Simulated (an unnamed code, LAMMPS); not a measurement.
# Li+ BF4- in tetrahydrofuran and fluoroethylene carbonate at 300 K (159 atoms): cheaper and dearer calculations compared

One fixed geometry of Li+ BF4- in tetrahydrofuran and fluoroethylene carbonate at 300 K (159 atoms) is solved on a ladder of settings. A setting counts as converged where the r.m.s. difference of forces stays under 1 % of the r.m.s. force.

Program: the unnamed code. Level of theory: Kohn-Sham DFT, PBE+D3(BJ), PAW (set soft_2), plane waves. Results are calculated unless marked as measured.

## 1. Starting point

The cell holds 159 atoms: 41 C, 26 O, 61 H, 23 F, 4 B and 4 Li. Cell: a = 12.315 Å, b = 12.315 Å, c = 12.315 Å, α = 90.0°, β = 90.0°, γ = 90.0°. 5 tetrahydrofuran, 7 fluoroethylene carbonate, 4 Li+, 4 BF4- placed at random, at 1.31 g/cm³; overlaps pushed apart, then 10 ps at 550 K with stiff harmonic cages for PF6 and BF4 with UFF radii; Joung-Cheatham ions (J. Phys. Chem. B 112, 9020 (2008)); MMFF94 bonds, angles, torsions, charges and radii (Halgren, J. Comput. Chem. 17, 490 (1996)) in harmonic and 12-6 forms; charges of ions scaled by 0.8. Snapshot after 30 ps at 300 K and fixed volume.

Before any run, some limits are plain. The network of contacts between molecules at the start is that of the classical potential that made the cell, and needn't be the one that DFT or experiment would give. The density was typed from a rule of thumb and may lie off the real one at this temperature. Only the Γ point is sampled, in a cell whose shortest periodic width is 12 Å.

## 2. The classical run that made the cell

A classical potential makes the cell.

This step: classical MD, stiff harmonic cages for PF6 and BF4 with UFF radii; Joung-Cheatham ions (J. Phys. Chem. B 112, 9020 (2008)); MMFF94 bonds, angles, torsions, charges and radii (Halgren, J. Comput. Chem. 17, 490 (1996)) in harmonic and 12-6 forms; charges of ions scaled by 0.8 (LAMMPS 22 Jul 2025 - Update 4).

Contents of in.lmp:

```
# Li+ BF4- in tetrahydrofuran and fluoroethylene carbonate
units real
atom_style full
boundary p p p
bond_style harmonic
angle_style harmonic
dihedral_style opls
improper_style harmonic
special_bonds lj 0 0 0.5 coul 0 0 0.75
read_data data.lmp
neigh_modify delay 0 every 1 check yes one 4000
comm_modify cutoff 12.0
timestep 0.5
thermo_style custom step time temp pe press density
thermo_modify norm yes
# push overlapping molecules apart
pair_style soft 2.6
pair_coeff * * 0.0
variable a equal ramp(1,60)
fix ad all adapt 1 pair soft a * * v_a
velocity all create 550 449285 mom yes dist gaussian
fix lim all nve/limit 0.03
fix lan all langevin 550 550 50 449286 zero yes
thermo 1000
run 3000 post no
unfix ad
pair_style lj/cut/coul/long 9.0
pair_modify mix arithmetic tail yes
pair_coeff 1 1 0.0678 3.3680   # C
pair_coeff 2 2 0.0763 3.0430   # O
pair_coeff 3 3 0.0216 2.5400   # H
pair_coeff 4 4 0.0801 2.5590   # F
pair_coeff 5 5 0.0678 3.4070   # C
pair_coeff 6 6 0.0763 2.9870   # O
# [... 21 lines left out ...]
compute msd all msd com yes
thermo 7500
fix md all nvt temp 300 300 100
run 30000 post no
print "== T300: mean square displacement over the hold $(c_msd[4]:%.2f) A^2"
unfix md
uncompute msd
write_dump all custom T300.dump id type xs ys zs modify sort id
```

On the command line:

```
$ lmp -in in.lmp -log none -nocite
```

Numbers of over 12 decimals in the logs are rounded to 6 here.

Log:

```text
LAMMPS (22 Jul 2025 - Update 4)
Reading data file ...
  orthogonal box = (0 0 0) to (12.31489 12.31489 12.31489)
  159 atoms
  orthogonal box = (0 0 0) to (12.31489 12.31489 12.31489)
  175 bonds
  244 angles
  298 dihedrals
  7 impropers
WARNING: Bond/angle/dihedral extent > half of periodic box length
   Step          Time           Temp          PotEng         Press         Density
         0   0              550            0.60065096     6947.4136      1.3140004
      1000   500            504.0687       2.0325362      14602.145      1.3140004
      2000   1000           503.94316      1.8203543      12021.241      1.3140004
[... 45 lines left out ...]
WARNING: Bond/angle/dihedral extent > half of periodic box length
   Step          Time           Temp          PotEng         Press         Density
[... 2 lines left out ...]
     30000   29000          316.61309     -4.4543792     -4442.5861      1.3140004
     37500   36500          260.30657     -4.5465476      1031.9214      1.3140004
     45000   44000          299.27285     -4.6027714      650.93613      1.3140004
     47000   46000          323.18074     -4.649394      -5.0242247      1.3140004
WARNING: Bond/angle/dihedral extent > half of periodic box length
== T300: mean square displacement over the hold 3.16 A^2
```

The input also reads data.lmp (atoms, bonds and types; not printed here).

## 3. Plane-wave single point

This run is the reference for what follows, at a cutoff of 420 eV.

Contents of input.yaml:

```yaml
crystal:
  lattice:
    - [12.31489, 0.0, 0.0]
    - [0.0, 12.31489, 0.0]
    - [0.0, 0.0, 12.31489]
  atoms:
    - { symbol: C, position: [0.1384, 0.35583, 0.03106] }
    - { symbol: C, position: [0.06818, 0.25791, 0.01921] }
    - { symbol: C, position: [0.14107, 0.16271, 0.03277] }
    - { symbol: O, position: [0.24964, 0.19877, 0.01405] }
    - { symbol: C, position: [0.25125, 0.31388, 0.9945] }
    - { symbol: H, position: [0.14212, 0.38526, 0.11594] }
    - { symbol: H, position: [0.11626, 0.42517, 0.98016] }
    - { symbol: H, position: [0.02967, 0.25549, 0.9385] }
    - { symbol: H, position: [0.0017, 0.2517, 0.08138] }
    - { symbol: H, position: [0.13854, 0.12932, 0.11293] }
    - { symbol: H, position: [0.12421, 0.09762, 0.97565] }
    - { symbol: H, position: [0.31984, 0.35173, 0.04332] }
    - { symbol: H, position: [0.26523, 0.32698, 0.90924] }
    - { symbol: C, position: [0.22417, 0.71736, 0.42602] }
    - { symbol: C, position: [0.24816, 0.77275, 0.31797] }
    - { symbol: C, position: [0.31516, 0.68995, 0.2633] }
    - { symbol: O, position: [0.3882, 0.65129, 0.34344] }
    - { symbol: C, position: [0.32786, 0.65239, 0.4395] }
    - { symbol: H, position: [0.15722, 0.66234, 0.42763] }
    - { symbol: H, position: [0.21468, 0.76111, 0.49586] }
    - { symbol: H, position: [0.2944, 0.8469, 0.33049] }
    - { symbol: H, position: [0.17588, 0.79372, 0.27336] }
    - { symbol: H, position: [0.2664, 0.62072, 0.23308] }
    - { symbol: H, position: [0.36044, 0.72359, 0.20069] }
    - { symbol: H, position: [0.30458, 0.56756, 0.45638] }
    - { symbol: H, position: [0.3872, 0.67226, 0.50545] }
    - { symbol: C, position: [0.80964, 0.16258, 0.29757] }
    - { symbol: C, position: [0.90149, 0.08188, 0.2812] }
    - { symbol: C, position: [0.93601, 0.05364, 0.39374] }
    - { symbol: O, position: [0.84813, 0.0765, 0.46596] }
    - { symbol: C, position: [0.76118, 0.11868, 0.39854] }
    - { symbol: H, position: [0.76227, 0.16806, 0.22579] }
    [... 121 atom lines left out ...]
    - { symbol: F, position: [0.55329, 0.51197, 0.25088] }
    - { symbol: F, position: [0.66047, 0.38269, 0.28555] }
    - { symbol: Li, position: [0.55575, 0.66604, 0.35411] }
    - { symbol: Li, position: [0.8163, 0.99398, 0.58873] }
    - { symbol: Li, position: [0.59691, 0.37818, 0.11605] }
    - { symbol: Li, position: [0.36189, 0.12013, 0.9492] }
kpoints:
  mp_grid: { grid: [1, 1, 1] }
hamiltonian:
  xc: pbe
  dispersion: d3bj
scf:
  occupations: { method: fixed }
output:
  forces: true
  stress: true
  populations: true
  dos:
    method: { smearing: { sigma: 0.15 } }
    de: 0.1
    projected: { site_lists: { B: [B], C: [C], F: [F], H: [H], Li: [Li] } }
  eigenvalues: true
  write_density: true
  write_potential: true
  volumetric_format: npy
  elf: true
```

On the command line:

```
$ dft run input.yaml --threads 8 --pin off --max-ram 15872MiB --backend cpu --events-out ev --progress --plain --runs-dir out
```

Log:

```text
Engine: dft, x86_64-unknown-linux-gnu
Pseudopotentials: kind: paw
Pseudopotential: C, paw, valence charge 4, recommended cutoff 420 eV (normal), C.paw
Pseudopotential: O, paw, valence charge 6, recommended cutoff 420 eV (normal), O.paw
Pseudopotential: H, paw, valence charge 1, recommended cutoff 420 eV (normal), H.paw
Pseudopotential: F, paw, valence charge 7, recommended cutoff 420 eV (normal), F.paw
Pseudopotential: B, paw, valence charge 3, recommended cutoff 420 eV (normal), B.paw
Pseudopotential: Li, paw, valence charge 3, recommended cutoff 420 eV (normal), Li.paw
[... 5 lines on functional and potentials left out ...]
Crystal: 159 atoms, lattice volume = 1867.633 Å³
Basis set: ecut = 420 eV, 36377 PW (Γ), exchange–correlation on 180×180×180 points (8 copies of the dense FFT grid, shifted against one another)
Bands: 442, of which v1, the nominal top of the filled ones, is band 283 counted from 1 (282 counted from 0)
Symmetry: 1 space group operations
Space group: P1 (ITA 1), of the structure as read, at distance tolerance 1.2e-4 Å
k-points: 1
[... 13 lines on functional and potentials left out ...]
Initial density: superposition of atomic densities (neutral atoms: chi_scale 0, normalization atom), corrected by the library's trained network
Initial wavefunctions: pseudopotential atomic-orbital guess
Functional: x = pbe(κ = 0.804, μ = 0.219515), c = pbe(β = 0.066725)
SCF iter   1: F=—  HF=-46060.740929 eV  |F-HF|=—  |Δ(HF+E_count)|=         —  Δρ=6.41e-3  dr2=1.41e0  ethr=1.77e-3  ⟨swp⟩=5.0  Hψ=1561  notcnv=0  defer=157
preconditioner: auto → Resta (q_TF=auto, 2.236 Å⁻¹)  ε∞=2.4  [insulator: Δε(μ)=4.704 eV  Ē_g=16.995 eV  n_scr=364 (ndim 8)  ℏωp=20.0 eV  f_vac=0.311  ε∞_Penn≈2.4]
SCF iter   2: F=—  HF=-46060.326788 eV  |F-HF|=—  |Δ(HF+E_count)|=   4.14e-1  Δρ=3.39e-3  dr2=3.47e-1  ethr=2.49e-4  ⟨swp⟩=2.0  Hψ=590  notcnv=0  defer=157
SCF iter   3: F=—  HF=-46060.212683 eV  |F-HF|=—  |Δ(HF+E_count)|=   1.14e-1  Δρ=1.83e-3  dr2=9.61e-2  ethr=6.13e-5  ⟨swp⟩=3.0  Hψ=540  notcnv=0  defer=157
SCF iter   4: F=—  HF=-46060.181667 eV  |F-HF|=—  |Δ(HF+E_count)|=   3.10e-2  Δρ=8.51e-4  dr2=1.60e-2  ethr=1.70e-5  ⟨swp⟩=3.0  Hψ=757  notcnv=0  defer=157
SCF iter   5: F=—  HF=-46060.178057 eV  |F-HF|=—  |Δ(HF+E_count)|=   3.61e-3  Δρ=4.34e-4  dr2=3.47e-3  ethr=2.83e-6  ⟨swp⟩=2.0  Hψ=557  notcnv=0  defer=157
SCF iter   6: F=—  HF=-46060.177532 eV  |F-HF|=—  |Δ(HF+E_count)|=   5.25e-4  Δρ=1.77e-4  dr2=5.28e-4  ethr=6.13e-7  ⟨swp⟩=2.0  Hψ=539  notcnv=0  defer=157
SCF iter   7: F=—  HF=-46060.177486 eV  |F-HF|=—  |Δ(HF+E_count)|=   4.60e-5  Δρ=4.32e-5  dr2=3.67e-5  ethr=9.33e-8  ⟨swp⟩=2.0  Hψ=533  notcnv=0  defer=157
SCF iter   8: F=—  HF=-46060.181217 eV  |F-HF|=—  |Δ(HF+E_count)|=   3.73e-3  Δρ=2.56e-5  dr2=1.11e-5  ethr=6.49e-9  ⟨swp⟩=2.0  Hψ=725  notcnv=0  defer=157
SCF iter   9: F=—  HF=-46060.181217 eV  |F-HF|=—  |Δ(HF+E_count)|=   6.61e-7  Δρ=9.79e-6  dr2=1.61e-6  ethr=1.95e-9  ⟨swp⟩=2.0  Hψ=555  notcnv=0  defer=157
SCF iter  10: F=—  HF=-46060.181217 eV  |F-HF|=—  |Δ(HF+E_count)|=   1.03e-7  Δρ=2.72e-6  dr2=1.47e-7  ethr=2.84e-10  ⟨swp⟩=2.0  Hψ=553  notcnv=0  defer=157
SCF iter  11: F=-46060.181217 eV  HF=-46060.181217 eV  |F-HF|=2.59e-8  |Δ(HF+E_count)|=   4.23e-9  Δρ=1.48e-6  dr2=3.83e-8  ethr=1.77e-11  ⟨swp⟩=21.0  Hψ=4349  notcnv=0
SCF 1 converged in 11 iterations: F = -46060.181217 eV  dr2 = 3.83e-8
  greatest PAW one-centre occupation: 1.000 electrons in one spin orbital (limit 2), on the Li atom at site 158 (counted from 0), in its partial waves of l = 0
WARN: The input density's exchange-correlation potential varies sharply where the density is thin. Do not read a vacuum level from v_tot or v_xc, or from such a field of the output density. On a cell that repeats whose density bears no net charge and no dipole along the vacuum's axis use v_es (v_loc + v_h of the components); [...]
SCF converged after 11 iterations
Free energy (F): -46060.181217 eV
Harris-Foulkes:  -46060.181217 eV  (|F-HF|=2.59e-8)
Internal energy: -46060.181217 eV  (E = F + TS)
E sigma→0 (E₀):  -46060.181217 eV
Fermi energy:    -0.434410 eV
--- Per-component energies (eV) ---
  E_band       = -5452.396631
  E_kinetic    = 14205.952463
  E_local      = -58810.404389  (includes V_loc(G=0)·N_el)
  E_nonlocal   = 4069.702367
  E_hartree    = 23028.618600
  E_xc         = -6425.984087
  E_vxc        = -8129.965951  (∫ρ·V_xc dr)
  E_paw        = -13238.963416  (= ΣΔE_a)
  E_vpaw       = -2844.940926  (= ΣTr[D̂ρ^β])
  E_aug_tail   = 0.027206  (compensation charges beyond the density's cutoff)
  E_ewald      = -8881.556659
  E_disp       = -7.573302  (pairwise vdW)
  E_smearing   = -0.000000  (= −TS)
  E_closure    = -0.000000  (closes the sum)
  Σ components = -46060.181217   (vs F -46060.181217, Δ=0.00e0)
--- Forces (eV/Å), atoms counted from 1 ---
  atom   1  C      1.29677261     0.81216027     0.25258981
  atom   2  C     -2.04993007    -0.16505254     0.02109517
  atom   3  C      0.53818627    -0.55882112    -0.42229851
  atom   4  O      0.50750505     0.46538532    -0.08844811
  atom   5  C      0.14234069     0.62365017     1.59791141
  atom   6  H      0.03434484    -0.13908901    -0.25370713
  atom   7  H     -0.26743023     0.01661045     0.07217405
  atom   8  H     -0.05083697     0.03924015     0.12324904
  atom   9  H      0.36854144     0.33370799    -0.62963369
  atom  10  H     -0.05328170    -0.41935116     1.01529138
  atom  11  H     -0.17684991    -0.31770812    -0.16710931
  atom  12  H     -0.82628791    -0.58134913    -0.67236274
  atom  13  H      0.10474482     0.26549647    -0.75157747
  atom  14  C      1.45983129    -0.79587340    -1.32882801
[...]
atom 158  Li     0.20611722     0.31018447     0.15229123
  atom 159  Li     0.18171010    -0.26163175    -0.23381510
  max |Σ_I F_I| component: 8.09e-5 eV/Å
--- Stress (GPa, compression-positive) ---
        2.617315       0.407873       0.092392
        0.407877       2.100473       0.796716
        0.092396       0.796714       2.670035
  P = ⅓ Tr σ = 2.4626 GPa (24.626 kbar)
--- Band table (eV) ---
  k-point 0: bands = ["-44.3563", "-44.0037", "-43.7415", "-43.2457", [... 426 levels ...], "11.1648", "11.2186", "11.2555", "11.2748", "11.3368", "11.3551", "11.3781", "11.4207", "11.4439", "11.4660", "11.5145", "11.5672"]
--- Löwdin populations: 159 sites ---
  site symbol       q [e]
     0      C      4.2773
     1      C      4.2761
     2      C      4.0622
[...]
158     Li      2.2199
  spilling = 0.011414 (of n_electrons = 566.000000)
```

Elapsed: 21 s, on 8 threads of Intel Xeon Platinum 8259CL at 2.50GHz (Skylake/Cascade Lake), shared host; peak memory 2.8 GiB.

The program notes that the exchange-correlation potential is rough where the density is thin.

Read from the output:

- free energy: -46060.1812 eV
- free energy per atom: -289.6867 eV/atom
- SCF cycles: 11
- pressure: 2.463 GPa
- r.m.s. force component: 0.9724 eV/Å
- longest force: 4.048 eV/Å
- Fermi energy: -0.4344 eV
- gap (highest filled to lowest empty level): 3.901 eV
- spilling of the projection: 0.01141

The r.m.s. force component of 0.97 eV/Å and the pressure of 2.5 GPa set the scale for the differences below.

## 4. Accuracy high

The program's preset is set to high. The cutoff stays at 420 eV, so this doesn't test the plane-wave basis.

input.yaml, the sections that differ from step 3:

```yaml
output:
  forces: true
  stress: true
  populations: true
  dos:
    method: { smearing: { sigma: 0.1 } }
    de: 0.1
    projected: { site_lists: { B: [B], C: [C], F: [F], H: [H], Li: [Li] } }
  eigenvalues: true
accuracy: high
# crystal, kpoints, hamiltonian, scf: as in step 3
```

Log:

```text
[...]
Crystal: 159 atoms, lattice volume = 1867.633 Å³
Basis set: ecut = 420 eV, 36377 PW (Γ), exchange–correlation on 192×192×192 points (8 copies of the dense FFT grid, shifted against one another)
Bands: 442, of which v1, the nominal top of the filled ones, is band 283 counted from 1 (282 counted from 0)
Symmetry: 1 space group operations
[...]
k-points: 1
[...]
SCF iter   1: F=—  HF=-46060.740884 eV  |F-HF|=—  |Δ(HF+E_count)|=         —  Δρ=6.41e-3  dr2=1.41e0  ethr=1.77e-3  ⟨swp⟩=5.0  Hψ=1561  notcnv=0  defer=157
[...]
SCF iter  12: F=—  HF=-46060.181217 eV  |F-HF|=—  |Δ(HF+E_count)|=   8.27e-9  Δρ=4.93e-7  dr2=4.43e-9  ethr=6.76e-12  ⟨swp⟩=2.0  Hψ=561  notcnv=0
SCF iter  13: F=-46060.181217 eV  HF=-46060.181217 eV  |F-HF|=8.66e-10  |Δ(HF+E_count)|=  6.69e-10  Δρ=2.80e-7  dr2=1.22e-9  ethr=1.00e-12  ⟨swp⟩=5.0  Hψ=1589  notcnv=0
SCF 1 converged in 13 iterations: F = -46060.181217 eV  dr2 = 1.22e-9
[...]
SCF converged after 13 iterations
Free energy (F): -46060.181217 eV
[...]
Internal energy: -46060.181217 eV  (E = F + TS)
E sigma→0 (E₀):  -46060.181217 eV
Fermi energy:    -0.434422 eV
[...]
Σ components = -46060.181217   (vs F -46060.181217, Δ=0.00e0)
--- Forces (eV/Å), atoms counted from 1 ---
  atom   1  C      1.29676945     0.81216251     0.25259115
  atom   2  C     -2.04993257    -0.16504980     0.02109452
  atom   3  C      0.53819154    -0.55882033    -0.42229348
  atom   4  O      0.50750114     0.46538712    -0.08844669
[...]
atom 159  Li     0.18169907    -0.26162588    -0.23382955
  max |Σ_I F_I| component: 1.71e-5 eV/Å
--- Stress (GPa, compression-positive) ---
        2.617328       0.407870       0.092391
        0.407874       2.100485       0.796721
        0.092396       0.796720       2.670041
  P = ⅓ Tr σ = 2.4626 GPa (24.626 kbar)
--- Band table (eV) ---
[...]
--- Löwdin populations: 159 sites ---
  site symbol       q [e]
     0      C      4.2773
     1      C      4.2761
     2      C      4.0622
[...]
158     Li      2.2199
  spilling = 0.011414 (of n_electrons = 566.000000)
```

Elapsed: 24 s, on 8 threads; peak memory 2.8 GiB.

Forces differ from the reference by 0.011 meV/Å r.m.s., 0.0011 % of their size, well within a tolerance of 1 %.

## 5. Cutoff 500 eV

The basis is enlarged, to see how much basis error the reference still holds. It goes from 420 to 500 eV.

input.yaml, the sections that differ from step 4:

```yaml
output:
  forces: true
  stress: true
  populations: intrinsic
  dos:
    method: { smearing: { sigma: 0.15 } }
    de: 0.1
    projected: { site_lists: { B: [B], C: [C], F: [F], H: [H], Li: [Li] } }
  eigenvalues: true
basis:
  ecutwfc: "500 eV"
# crystal, kpoints, hamiltonian, scf: as in step 4
# accuracy: removed
```

Log:

```text
[...]
Crystal: 159 atoms, lattice volume = 1867.633 Å³
Basis set: ecut = 500 eV, 47401 PW (Γ), exchange–correlation on 180×180×180 points (8 copies of the dense FFT grid, shifted against one another)
Bands: 442, of which v1, the nominal top of the filled ones, is band 283 counted from 1 (282 counted from 0)
Symmetry: 1 space group operations
[...]
k-points: 1
[...]
SCF iter   1: F=—  HF=-46061.262756 eV  |F-HF|=—  |Δ(HF+E_count)|=         —  Δρ=6.47e-3  dr2=1.41e0  ethr=1.77e-3  ⟨swp⟩=5.0  Hψ=1562  notcnv=0  defer=157
[...]
SCF iter  10: F=—  HF=-46060.701070 eV  |F-HF|=—  |Δ(HF+E_count)|=   9.18e-8  Δρ=2.69e-6  dr2=1.45e-7  ethr=2.84e-10  ⟨swp⟩=2.0  Hψ=553  notcnv=0  defer=152
SCF iter  11: F=-46060.701070 eV  HF=-46060.701070 eV  |F-HF|=2.71e-8  |Δ(HF+E_count)|=   1.62e-9  Δρ=1.53e-6  dr2=3.96e-8  ethr=1.77e-11  ⟨swp⟩=18.0  Hψ=3339  notcnv=0
SCF 1 converged in 11 iterations: F = -46060.701070 eV  dr2 = 3.96e-8
[...]
SCF converged after 11 iterations
Free energy (F): -46060.701070 eV
[...]
Internal energy: -46060.701070 eV  (E = F + TS)
E sigma→0 (E₀):  -46060.701070 eV
Fermi energy:    -0.435096 eV
[...]
Σ components = -46060.701070   (vs F -46060.701070, Δ=0.00e0)
--- Forces (eV/Å), atoms counted from 1 ---
  atom   1  C      1.29408213     0.82496814     0.25634298
  atom   2  C     -2.06292176    -0.16508273     0.01826720
  atom   3  C      0.53791632    -0.57211462    -0.41893341
  atom   4  O      0.50940682     0.46316867    -0.08839527
[...]
atom 159  Li     0.18198427    -0.26161096    -0.23409586
  max |Σ_I F_I| component: 8.45e-5 eV/Å
--- Stress (GPa, compression-positive) ---
        2.615476       0.402597       0.092245
        0.402601       2.095064       0.794957
        0.092249       0.794955       2.667492
  P = ⅓ Tr σ = 2.4593 GPa (24.593 kbar)
--- Band table (eV) ---
[...]
--- intrinsic populations: 159 sites ---
  site symbol       q [e]
     0      C      4.3353
     1      C      4.3359
     2      C      4.1271
[...]
158     Li      2.2203
  spilling = -0.000000 (of n_electrons = 566.000000)
```

Elapsed: 24 s, on 8 threads; peak memory 3.3 GiB.

Forces differ from the reference by 4.6 meV/Å r.m.s., 0.47 % of their size, within a tolerance of 1 %; the energy by -3.3 meV/atom.

(Continued in part 2 of 3.)

[Logs are printed without paths, hosts, clocks, repeated set-up lines and the standing remarks that a program may print on its own settings, such as how far it seeks lower states.]

[Hosts, paths, dates, database ids (printed as entryN), source tags and the programs' standing remarks are cut or masked in the printed files.]

[The MMFF94 radii named for the starting cell were scaled by 0.96; in molecules described by MMFF94, hydrogen bound to N, O or S took a small fixed 12-6 site in their place.]
